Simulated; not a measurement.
# NiSe2 (model structure): convergence and level of theory in optics, part 2 of 2

How far do the settings move the optical read-outs of NiSe2 (model structure)? The cell was made here by substitution or stacking, whether or not such a phase is known.

DFT, PBE, plane-wave PAW, default files, scalar-relativistic, independent-particle optical response without local fields.

So far. Step 4 (Sum at the mesh points, 15×15×1): The static polarisability goes from 19.9 to 21.1 Å and the least direct gap stays at 0.638 eV, in 49 % of the base run's time. Step 5 (Spin-orbit coupling): The static polarisability goes from 19.9 to 20.2 Å, the least direct gap goes from 0.638 to 0.597 eV, the onset goes from 0.638 to 0.597 eV and the strongest peak stays at 1.09 eV, at 12 times the base run's time.

## Step 7: Functional r2SCAN

Against step 3, at the same geometry, the functional and the cutoff change.

One rung up from the GGA: a meta-GGA.

This step: DFT, r2SCAN, plane-wave PAW, default files, scalar-relativistic, independent-particle optical response without local fields.

input.yaml

```yaml
crystal:
  lattice:
    - [3.5350271933, 0.0, 0.0]
    - [-1.7675135966, 3.0614233524, 0.0]
    - [0.0, 0.0, 17.49]
  atoms:
    - { symbol: Se, position: [0.0, 0.0, 0.571130099] }
    - { symbol: Se, position: [0.6666666667, 0.3333333333, 0.428869901] }
    - { symbol: Ni, position: [0.3333333333, 0.6666666667, 0.5] }
kpoints:
  mp_grid: { grid: [9, 9, 1] }
scf:
  occupations: { method: gaussian, width: 0.02 }
hamiltonian:
  xc: r2scan
  pseudopotentials: { kind: paw }
output:
  optics:
    e_range: [0, 12]
    de: 0.05
    sigma: 0.1
    nscf_kmesh: { grid: [15, 15, 1] }
    bands: { spectra_wanted_up_to: 12 }
```

Total energies of two functionals don't compare. The cutoff isn't typed and follows the default for these files.

Launch:

```bash
dft run input.yaml --threads 4 --pin off --max-ram 8192MiB --backend cpu --events-out ev --progress --plain --runs-dir out
```

Numbers of over 12 decimals in the logs are rounded to 6 here.

The program printed:

```text
[...]
Crystal: 3 atoms, lattice volume = 189.281 Å³
Basis set: ecut = 500 eV, 4863 PW (Γ), exchange–correlation on 108×108×512 points (64 copies of the dense FFT grid, shifted against one another)
Bands: 30, of which v1, the nominal top of the filled ones, is band 25 counted from 1 (24 counted from 0)
[...]
k-points: 12 of 81
[...]
SCF 1 converged in 12 iterations: F = -16802.389254 eV  dr2 = 2.96e-12
[...]
SCF converged after 12 iterations
Free energy (F): -16802.389254 eV
[...]
Fermi energy:    -0.347749 eV
[...]
(head of the table of spectra)
# eps_inf(xx yy zz) = 12.058167 12.058167 3.749572
# eps_inf_bands = all
# eps_inf_summed_bands(xx yy zz) = 12.019225 12.019225 3.708002
# eps_inf_completed(xx yy zz) = 12.058167 12.058167 3.749572
# k_sum = mesh_cells
# eps2_relative_error = 0.0006
# eps_inf_relative_error = 0.0038
# f_sum_n_eff(xx yy zz) = 16.433475 16.433475 16.210862 of n_electrons = 50.000000
# f_sum_n_eff_momentum_only(xx yy zz) = 13.200197 13.200197 13.081414
# n_bands = 54
# n_bands_set_by = photon_energy
# valid_up_to_ev = 18.423651
# evaluated_top_ev = 129.000000
# all_electron_strengths = true
# band_completion = completed
# lanczos_steps = 11
# wanted_up_to_ev = 12.000000
# change_inside_cells = 0.0015 (estimated)
```

Elapsed: 60 s, on 4 threads of Arm Neoverse V2, shared host; peak memory 1.3 GiB.

Numbers from this step:

```
static polarisability along x                         : 15.39 Å
onset (0.5 % absorbance, or the direct gap if higher) : 0.7651 eV
strongest absorbance peak                             : 1.263 eV
peak absorbance                                       : 17.54 %
least direct gap on the mesh                          : 0.7651 eV
bands summed                                          : 54
spectra valid up to                                   : 18.42 eV
electrons in the f-sum                                : 16.43
```

The absorbance of the free sheet has structure finer than the step of the table below, so its rows give means over 0.25 eV, whole bins alone (the curve runs from 0 to 12 eV). Peaks (eV: height): base run 1.100: 18.6, 2.850: 11.4, 4.900: 5.96, 7.350: 11.8, 10.250: 12.9; functional r2SCAN 1.250: 17.5, 3.150: 11.4, 3.850: 10.5, 4.500: 4.97, 5.100: 6.44, 7.900: 12.5, 10.950: 13.4.

The runs together. The absorbance of the free sheet by photon energy; means over each step:

| photon energy (eV) | base run (%) | functional r2SCAN (%) |
| --- | --- | --- |
| 0.25 | 1.8e-4 | 0 |
| 0.50 | 1.00 | 0.0407 |
| 0.75 | 10.1 | 4.35 |
| 1.00 | 16.7 | 12.0 |
| 1.25 | 14.8 | 16.8 |
| 1.50 | 11.5 | 13.1 |
| 1.75 | 9.00 | 11.8 |
| 2.00 | 7.98 | 8.58 |
| 2.25 | 7.87 | 7.60 |
| 2.50 | 7.86 | 8.62 |
| 2.75 | 10.4 | 7.42 |
| 3.00 | 10.2 | 9.60 |
| 3.25 | 7.31 | 9.60 |
| 3.50 | 7.87 | 6.69 |
| 3.75 | 5.69 | 8.75 |
| 4.00 | 3.10 | 6.04 |
| 4.25 | 4.14 | 3.11 |
| 4.50 | 3.40 | 4.58 |
| 4.75 | 4.27 | 2.89 |
| 5.00 | 5.67 | 4.51 |
| 5.25 | 4.85 | 5.92 |
| 5.50 | 4.34 | 5.07 |
| 5.75 | 4.81 | 3.97 |
| 6.00 | 4.52 | 4.20 |
| 6.25 | 7.86 | 2.20 |
| 6.50 | 9.74 | 2.38 |
| 6.75 | 9.57 | 5.42 |
| 7.00 | 10.7 | 9.79 |
| 7.25 | 11.5 | 10.5 |
| 7.50 | 10.4 | 9.59 |
| 7.75 | 9.65 | 11.1 |
| 8.00 | 8.48 | 11.3 |
| 8.25 | 7.30 | 10.1 |
| 8.50 | 7.42 | 9.71 |
| 8.75 | 8.39 | 8.18 |
| 9.00 | 8.29 | 7.33 |
| 9.25 | 8.98 | 7.07 |
| 9.50 | 8.85 | 8.48 |
| 9.75 | 10.0 | 9.82 |
| 10.00 | 11.4 | 8.99 |
| 10.25 | 12.4 | 8.80 |
| 10.50 | 10.7 | 10.5 |
| 10.75 | 10.2 | 11.7 |
| 11.00 | 10.7 | 12.7 |
| 11.25 | 10.4 | 11.4 |
| 11.50 | 10.8 | 11.8 |
| 11.75 | 10.7 | 10.8 |

The static polarisability goes from 19.9 to 15.4 Å, the least direct gap goes from 0.638 to 0.765 eV, the onset goes from 0.638 to 0.765 eV and the strongest peak goes from 1.09 to 1.26 eV, at 2.2 times the base run's time.

## Step 8: Uniaxial strain, x +2.0 %

How does the response follow a deformation of the cell?

This step: DFT, PBE, plane-wave PAW, default files, scalar-relativistic, independent-particle optical response without local fields.

Changes to input.yaml since step 7:

```diff
@@ -2,4 +2,4 @@
   lattice:
-    - [3.5350271933, 0.0, 0.0]
-    - [-1.7675135966, 3.0614233524, 0.0]
+    - [3.6057277371, 0.0, 0.0]
+    - [-1.8028638686, 3.0614233524, 0.0]
     - [0.0, 0.0, 17.49]
@@ -14,3 +14,3 @@
 hamiltonian:
-  xc: r2scan
+  xc: pbe
   pseudopotentials: { kind: paw }
@@ -21,3 +21,3 @@
     sigma: 0.1
-    nscf_kmesh: { grid: [15, 15, 1] }
+    nscf_kmesh: { grid: [16, 16, 1] }
     bands: { spectra_wanted_up_to: 12 }
```

The program printed:

```text
[...]
Crystal: 3 atoms, lattice volume = 193.066 Å³
Basis set: ecut = 420 eV, 3723 PW (Γ)
Bands: 30, of which v1, the nominal top of the filled ones, is band 25 counted from 1 (24 counted from 0)
[...]
k-points: 25 of 81
[...]
SCF 1 converged in 11 iterations: F = -16778.600011 eV  dr2 = 5.97e-13
[...]
SCF converged after 11 iterations
Free energy (F): -16778.600011 eV
[...]
Fermi energy:    -0.252693 eV
[...]
(head of the table of spectra)
# eps_inf(xx yy zz) = 16.599556 15.598581 4.065836
# eps_inf_bands = all
# eps_inf_summed_bands(xx yy zz) = 16.561401 15.560564 4.026215
# eps_inf_completed(xx yy zz) = 16.599556 15.598581 4.065836
# k_sum = mesh_cells
# eps2_relative_error = 0.0006
# eps_inf_relative_error = 0.0038
# f_sum_n_eff(xx yy zz) = 15.818043 15.834247 15.656834 of n_electrons = 50.000000
# f_sum_n_eff_momentum_only(xx yy zz) = 14.029079 14.013493 13.956551
# n_bands = 56
# n_bands_set_by = photon_energy
# valid_up_to_ev = 18.053089
# evaluated_top_ev = 124.550000
# all_electron_strengths = true
# band_completion = completed
# lanczos_steps = 9
# wanted_up_to_ev = 12.000000
# change_inside_cells = 0.0007 (estimated)
```

Elapsed: 58 s, on 4 threads; peak memory 1.6 GiB.

This step gave:

| Property | Result |
| --- | --- |
| static polarisability along x | 21.71 Å |
| onset (0.5 % absorbance, or the direct gap if higher) | 0.6175 eV |
| strongest absorbance peak | 1.040 eV |
| peak absorbance | 18.47 % |
| least direct gap on the mesh | 0.6175 eV |
| bands summed | 56 |
| spectra valid up to | 18.05 eV |
| electrons in the f-sum | 15.82 |

The atoms keep their fractional positions in the strained cell; they aren't relaxed.

The static polarisability goes from 19.9 to 21.7 Å, the least direct gap goes from 0.638 to 0.617 eV, the onset goes from 0.638 to 0.617 eV and the strongest peak goes from 1.09 to 1.04 eV, at 2.2 times the base run's time.

## Step 9: Runs side by side

Missteps, static runs and runs along another axis are left out of this table.

Times are for 4 threads of Arm Neoverse V2, shared host. The series side by side:

```csv
no.,run,static polarisability along x (Å),least direct gap on the mesh (eV),time,memory (GiB)
1,spectrum,19.89,0.6383,27 s,1.1
2,"sum at the mesh points, 15×15×1 (k not converged)",21.10,0.6383,13 s,0.69
3,spin-orbit coupling,20.16,0.5971,5.5 min,1.9
4,functional r2SCAN,15.39,0.7651,60 s,1.3
5,"uniaxial strain, x +2.0 %",21.71,0.6175,58 s,1.6
```

## Step 10: Results

```yaml
static_polarisability_along_x: 19.9 Å
onset_0p5_absorbance_or_the_direct_gap_if_higher: 0.638 eV
strongest_absorbance_peak: 1.09 eV
peak_absorbance: 18.6 %
```

In words: The static polarisability, missteps apart, moves most in “functional r2SCAN” (-23 %), “uniaxial strain, x +2.0 %” (+9 %) and “sum at the mesh points, 15×15×1” (+6 %). Lines 0.1 eV wide carry a tail of absorption under the direct gap, past the threshold already at 0.52 eV. Across the runs of step 9 the static polarisability along x runs from 15.4 Å (functional r2SCAN) to 21.7 Å (uniaxial strain, x +2.0 %), while the wall time spans a factor of 25. Excitons and phonon-assisted transitions are missing, and so are local fields; PBE gaps are as a rule too small, which pulls the onset down and the polarisability up. In the base run ε includes the program's bounded estimate of what the bands above those summed add. The run has no spin polarisation. A start with parallel moments lost them; other magnetic orders weren't tried. In the base run the cell is 17.5 Å high, and the in-plane polarisability is (ε − 1) times that height over 4π; a run in another cell uses its own height.

[Logs are printed without paths, hosts, clocks, repeated set-up lines and the standing remarks that a program may print on its own settings, such as how far it seeks lower states.]

[Hosts, paths, dates, database ids (printed as entryN), source tags and the programs' standing remarks are cut or masked in the printed files.]
